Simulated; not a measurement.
## N_Cl in KCl (Fm-3m): charge-transition levels and formation energies

Charge states of N_Cl in KCl (Fm-3m), set against the band edges. Model: a cell of 54 host atoms with 1 Cl taken out and 1 N put in.

Program: an electronic-structure code. Level of theory: place-levels on HSE06 runs: charge-transition levels and formation energies with image-charge correction and potential alignment at the atomic sites. Results are calculated unless marked as measured.

In doubt: the hybrid run may have settled on a false gap or state (in some of the runs), so the values of those runs are not to be relied on.

### Step 1. Starting point

The cell holds 54 atoms: 27 K, 26 Cl and 1 N. Cell: a = 13.243 Å, b = 13.243 Å, c = 13.243 Å, α = 60.0°, β = 60.0°, γ = 60.0°. It derives from KCl (space group Fm-3m). Nearest the centre at fractional (0.500, 0.500, 0.500): N28 at 0.00 Å, K51 at 3.12 Å, K47 at 3.12 Å, K35 at 3.12 Å, K45 at 3.12 Å, K29 at 3.12 Å, K33 at 3.12 Å, Cl16 at 4.41 Å.

As a file:

```xyz
54
Lattice="0.0000 9.3644 9.3644 9.3644 0.0000 9.3644 9.3644 9.3644 0.0000" Properties=species:S:1:pos:R:3 pbc="T T T"
K     0.0000    0.0000    0.0000
Cl    3.1215    3.1215    3.1215
K     3.1215    3.1215    0.0000
Cl    6.2430    6.2430    3.1215
K     6.2430    6.2430    0.0000
Cl    9.3644    9.3644    3.1215
K     3.1215    0.0000    3.1215
Cl    6.2430    3.1215    6.2430
K     6.2430    3.1215    3.1215
Cl    9.3644    6.2430    6.2430
K     9.3644    6.2430    3.1215
Cl   12.4859    9.3644    6.2430
K     6.2430    0.0000    6.2430
Cl    9.3644    3.1215    9.3644
K     9.3644    3.1215    6.2430
Cl   12.4859    6.2430    9.3644
K    12.4859    6.2430    6.2430
Cl   15.6074    9.3644    9.3644
K     0.0000    3.1215    3.1215
Cl    3.1215    6.2430    6.2430
K     3.1215    6.2430    3.1215
Cl    6.2430    9.3644    6.2430
K     6.2430    9.3644    3.1215
Cl    9.3644   12.4859    6.2430
K     3.1215    3.1215    6.2430
Cl    6.2430    6.2430    9.3644
K     6.2430    6.2430    6.2430
N     9.3644    9.3644    9.3644
K     9.3644    9.3644    6.2430
Cl   12.4859   12.4859    9.3644
K     6.2430    3.1215    9.3644
Cl    9.3644    6.2430   12.4859
K     9.3644    6.2430    9.3644
Cl   12.4859    9.3644   12.4859
K    12.4859    9.3644    9.3644
Cl   15.6074   12.4859   12.4859
K     0.0000    6.2430    6.2430
Cl    3.1215    9.3644    9.3644
K     3.1215    9.3644    6.2430
Cl    6.2430   12.4859    9.3644
K     6.2430   12.4859    6.2430
Cl    9.3644   15.6074    9.3644
K     3.1215    6.2430    9.3644
Cl    6.2430    9.3644   12.4859
K     6.2430    9.3644    9.3644
Cl    9.3644   12.4859   12.4859
K     9.3644   12.4859    9.3644
Cl   12.4859   15.6074   12.4859
K     6.2430    6.2430   12.4859
Cl    9.3644    9.3644   15.6074
K     9.3644    9.3644   12.4859
Cl   12.4859   12.4859   15.6074
K    12.4859   12.4859   12.4859
Cl   15.6074   15.6074   15.6074
```

Screening for the image-charge correction: ε∞ = 2.38, ε0 = 5.25, from a response run on this crystal (DFPT, PBEsol) at that run's own cell.

The cell's shortest repeat is 13.2 Å.

### Step 2. Charge states

Levels follow from differences of total energies between charge states, each relaxed by itself.

Random displacements of about 0.05 Å break the site symmetry at the start, so that the relaxation can reach a distorted minimum if there is one. Forces are taken at one point at (¼, ¼, ¼). The cell holds 2 electrons more than the neutral one, with a uniform background that keeps it neutral on the whole.

One of the inputs; charge, spin and start change from state to state.

Input file qm2.relax_smeared/input.yaml:

```yaml
crystal:
  lattice:
    - [0.0, 3.12148172, 3.12148172]
    - [3.12148172, 0.0, 3.12148172]
    - [3.12148172, 3.12148172, 0.0]
  atoms:
    - { symbol: K, position: [0.0, 0.0, 0.0] }
    - { symbol: Cl, position: [0.5, 0.5, 0.5] }
  supercell: [3, 3, 3]
  defects: [{ substitution: { at: 27, symbol: "N" } }]
total_charge: -2
basis:
  ecutwfc: 420
  xc_grid: 2
hamiltonian:
  xc: pbesol
kpoints:
  mp_grid: { grid: [1, 1, 1], shift: [0.25, 0.25, 0.25] }
scf:
  occupations: { method: fermi_dirac, width: 0.01 }
  max_iter: 60
output:
  forces: true
  charged_corrections:
    epsilon: 2.38
    static_epsilon: 5.25
    defect_position: [0.5, 0.5, 0.5]
relax:
  f_tol: 0.02
  max_steps: 60
  random_displacement: { amplitude: 0.05, seed: 7462 }
checkpoint:
  write: "../qm2.relax_smeared.run"
  compress: false
  write_wavefunctions: true
  write_every: 100000
```

Launch:

```sh
$ dft run input.yaml --threads 4 --pin off --max-ram 17899MiB --backend cpu --events-out ev --progress --plain --runs-dir out
```

Exact exchange opens the gap and lessens the self-interaction that spreads bound carriers; this run is a single point that starts from the saved hybrid relaxation.

The run of this state that the levels use, under HSE06:

Input file qm2.hybq/input.yaml:

```yaml
crystal:
  checkpoint: "../qm2.hrelax.run"
  host: checkpoint
total_charge: -2
basis:
  ecutwfc: 420
  xc_grid: 2
hamiltonian:
  xc: hse06
kpoints:
  mp_grid: { grid: [1, 1, 1], shift: [0.25, 0.25, 0.25] }
scf:
  occupations: { method: fermi_dirac, width: 0.01 }
  max_iter: 60
output:
  forces: true
  charged_corrections:
    epsilon: 2.38
    static_epsilon: 5.25
    defect_position: [0.5, 0.5, 0.5]
  eigenvalues: true
  eigenstates: { localisation: true }
  populations: true
checkpoint:
  read: "../qm2.hrelax.run"
  write: "../qm2.hybq.run"
  compress: false
  write_wavefunctions: false
  write_every: 100000
```

Relaxations under PBEsol at one point at (¼, ¼, ¼); times on 4 threads of Arm Neoverse V1, shared host:

| charge | moment (μB) | occupations | outcome | steps | largest displacement against the far atoms (Å) | time |
| --- | --- | --- | --- | --- | --- | --- |
| −2 | 0 | fixed | not converged | - | - | 73 s |
| −2 | 0 | fermi-dirac | converged | 5 | 0.45 | 2.2 min |
| −1 | 1 | fixed | converged | 10 | 0.52 | 11 min |
| 0 | 0 | fixed | not converged | - | - | 70 s |
| 0 | 0 | fermi-dirac | not converged | 2 | - | 3.9 min |
| 0 | 2 | fixed | converged | 5 | 0.11 | 8.5 min |

Relaxations under HSE06 at the zone centre alone; times on 4 threads of Arm Neoverse V1, shared host:

| charge | moment (μB) | occupations | outcome | steps | largest displacement against the far atoms (Å) | time |
| --- | --- | --- | --- | --- | --- | --- |
| −2 | 0 | fermi-dirac | converged | 3 | 0.46 | 6.9 min |
| −1 | 1 | fixed | converged | 1 | 0.52 | 6.8 min |
| 0 | 2 | fixed | converged | 1 | 0.11 | 6.1 min |

Single points under HSE06 at one point at (¼, ¼, ¼); times on 4 threads of Arm Neoverse V1, shared host:

| charge | moment (μB) | occupations | outcome | time |
| --- | --- | --- | --- | --- |
| −2 | 0 | fermi-dirac | converged | 9.3 min |
| −1 | 1 | fermi-dirac | converged | 30 min |
| 0 | 2 | fermi-dirac | converged | 45 min |

Distances (Å) from N28 to the nearest atoms after relaxation with HSE06:

| charge | moment (μB) | 1. | 2. | 3. | 4. | 5. | 6. |
| --- | --- | --- | --- | --- | --- | --- | --- |
| −2 | 0 | K 2.66 | K 2.66 | K 2.66 | K 2.66 | K 2.66 | K 2.66 |
| −1 | 1 | K 2.60 | K 2.60 | K 2.85 | K 2.85 | K 2.85 | K 2.85 |
| 0 | 2 | K 3.03 | K 3.03 | K 3.03 | K 3.03 | K 3.03 | K 3.03 |

### Step 3. Levels against the band edges, HSE06

A charged cell interacts with its images and the background, and its potential has another zero than the host's. place-levels removes the first by a point-charge model, screened by the static dielectric constant since the ions have relaxed around the charge, and the second by comparing potentials at atoms far from the defect.

The host is a run of the defect-free crystal in the same cutoffs, grids and k-points, so that basis and sampling errors cancel in part in the differences. The host is run in a cell of 2 atoms on a matching mesh. Its band edges are searched through the zone by a band path, so the gap is smaller than, or equal to, that on the mesh. Chemical potentials are energies per atom of Cl (Cl2 molecule) and N (N2 molecule), run with the same functional and cutoff.

Input file levels.hybq.yaml:

```yaml
host:
  run: host.hybq.run
states: [qm2.hybq.run, qm1_M1.hybq.run, q0_M2.hybq.run]
geometry_from:
  qm2.hybq.run: qm2.hrelax.run
  qm1_M1.hybq.run: qm1_M1.hrelax.run
  q0_M2.hybq.run: q0_M2.hrelax.run
chemical_potentials:
  Cl:
    energy: -1080.061835
    dataset: "<sha256 of the dataset>"
  "N":
    energy: -383.842267
    dataset: "<sha256 of the dataset>"
```

Launch:

```sh
$ dft place-levels levels.hybq.yaml -- --threads 4 --pin off --max-ram 17899MiB
```

Numbers of over 12 decimals in the logs are rounded to 6 here.

The log of the run:

```text
[... repeated set-up lines and file paths are left out, and long positions are rounded to six places ...]
(0/-1) 5.166 eV above the valence edge, 1.423 eV under the conduction edge
(-1/-2) 7.173 eV above the valence edge (+7.198 eV without the band-filling correction), in the conduction band
formation energy of charge 0: +6.911 eV with the Fermi level at the valence edge
formation energy of charge -1: +12.077 eV with the Fermi level at the valence edge
formation energy of charge -2: +19.250 eV with the Fermi level at the valence edge
  edges by hse06, gap 6.589 eV; the host is sampled to repeats of 13.24 Å
  the defect's cells are sampled to repeats of 13.24 Å, like sampling
  charge 0: +0.000 eV for its dipole among its images, +0.000 omitted
  charge -1: -70109.4606 eV with its correction of +0.397 eV, at epsilon 5.25, aligned at sites: -0.0612 eV, mean over 21 atomic sites at or beyond 6.62 Å from the defect at [0.5000, 0.5000, 0.5000], with +0.000000 for the charge's moments and without [...]
  charge -2: -70102.2329 eV with its correction of +1.448 eV, at epsilon 5.25, aligned at sites: -0.0526 eV, mean over 21 atomic sites at or beyond 6.62 Å from the defect at [0.5000, 0.5000, 0.5000], with +0.000000 for the charge's moments and without [...]
  of the host: (host) hybrid's levels can ripple along a path where its exchange mesh is coarse, and an extremum then takes the crest, of which none of its warnings tells: converge the edges in the exchange mesh (kpoints.mp_grid)
  of states[2] (q0_M2.hybq.run): its alignment with the host at atomic sites is doubtful: the cell is too small to show whether the defect's potential has decayed: take a larger one; stability_check_not_made; [...]
  of states[1] (qm1_M1.hybq.run): how wide its charge is, is not read beside other atoms or cores, and a band state would take no correction. [...]
  of states[0] (qm2.hybq.run): how wide its charge is, is not read beside other atoms or cores, and a band state would take no correction. [...]
```

Elapsed: 0.22 s, on 4 threads of Arm Neoverse V1, shared host.

Levels between the charges placed, in eV above the valence top:

|  | gap (eV) | (0/−1) | (−1/−2) |
| --- | --- | --- | --- |
| HSE06 | 6.59 | 5.17 | 7.17 |

Corrections by state:

| charge | moment (μB) | image terms and alignment (eV) | band filling (eV) | ε used | over the lowest of its charge, as the program ranks them, band filling apart (eV) |
| --- | --- | --- | --- | --- | --- |
| 0 | 2.0 | 0.000 | - | - | 0.000 |
| −1 | 1.0 | 0.397 | - | 5.25 | 0.000 |
| −2 | 0.0 | 1.448 | -0.025 | 5.25 | 0.000 |

From the program's caveats on the states, each cut to its opening words:

- charge 0 (2 μB), −1 (1 μB), −2: its alignment with the host at atomic sites is doubtful: the cell is too small to show whether the defect's potential has decayed: take a larger one
- charge 0 (2 μB), −1 (1 μB): flagged: stability check not made
- charge −1 (1 μB), −2: how wide its charge is, is not read beside other atoms or cores, and a band state would take no correction
- charge −2: a band-filling correction moves a carrier to the host's band edge, which changes its energy by -0.025 eV

Chemical potentials of the elements' reference phases, run alike. Formation energies (elemental references), with the Fermi level at the valence top and at the conduction bottom (gap 6.59 eV):

| charge | at valence top (eV) | at conduction bottom (eV) | correction included (eV) |
| --- | --- | --- | --- |
| 0 | 6.91 | 6.91 | 0.00 |
| −1 | 12.08 | 5.49 | 0.40 |
| −2 | 19.25 | 6.07 | 1.42 |

| Fermi level (eV) | lowest formation energy (eV) |
| --- | --- |
| 0.00 | 6.91 |
| 0.60 | 6.91 |
| 1.20 | 6.91 |
| 1.80 | 6.91 |
| 2.39 | 6.91 |
| 2.99 | 6.91 |
| 3.60 | 6.91 |
| 4.20 | 6.91 |
| 4.79 | 6.91 |
| 5.39 | 6.68 |
| 5.99 | 6.09 |
| 6.59 | 5.49 |

Transition levels lie at 5.17 eV (0/−1) above the valence top.

### Step 4. Results

```yaml
gap_of_the_host: 6.59 eV (HSE06)
level_0_minus_1: 5.17 eV above the valence top
level_minus_1_minus_2: 7.17 eV above the valence top, past the conduction bottom (7.20 eV above the valence top without the band-filling term)
lowest_of_the_charges_placed_just_above_the_valence_top_0p02_ev: 0
lowest_of_the_charges_placed_just_below_the_conduction_bottom_0p02_ev: −1
lowest_formation_energy_at_mid_gap_of_the_charges_run_elemental_references: 6.91 eV
```

What this shows: Of the charges placed (−2, −1 and 0), the lowest changes at 5.17 eV (0/−1) above the valence top, in a gap of 6.59 eV. Charges above 0 were not placed, so these runs say nothing of levels that involve them. States placed: 0 at 2 μB; −1 at 1 μB; −2 at 0 μB. Other spin states or structures, where not listed, weren't placed. The program finds carriers beyond a band edge of the host and adds a band-filling term at charge −2 (-0.03 eV); steps to such a charge show no bound level, and a defect level inside a band would be read the same way. N is taken at its element; compounds, which aren't counted here, bound the chemical potentials and would shift these formation energies. The program doubts the alignment of potentials for at least one state, a sign that the cell is small. What this leaves open: one k-point off the zone centre stands for the whole zone; where a gas molecule sets a chemical potential or the host's formation energy, its binding is uncorrected.

[Logs are printed without paths, hosts, clocks, repeated set-up lines and the standing remarks that a program may print on its own settings, such as how far it seeks lower states.]

[Hosts, paths, dates, database ids (printed as entryN), source tags and the programs' standing remarks are cut or masked in the printed files.]

[Where a table of states has a column of steps, it counts the stored structures, which are thinned; the runs took as many ionic steps or more.]

[A defect's name tells the site on which it was built; relaxed atoms can leave that site.]

[For some hosts the program warned that the k-mesh of the response run may be too coarse for force constants and the static dielectric constant; such warnings are not shown here.]
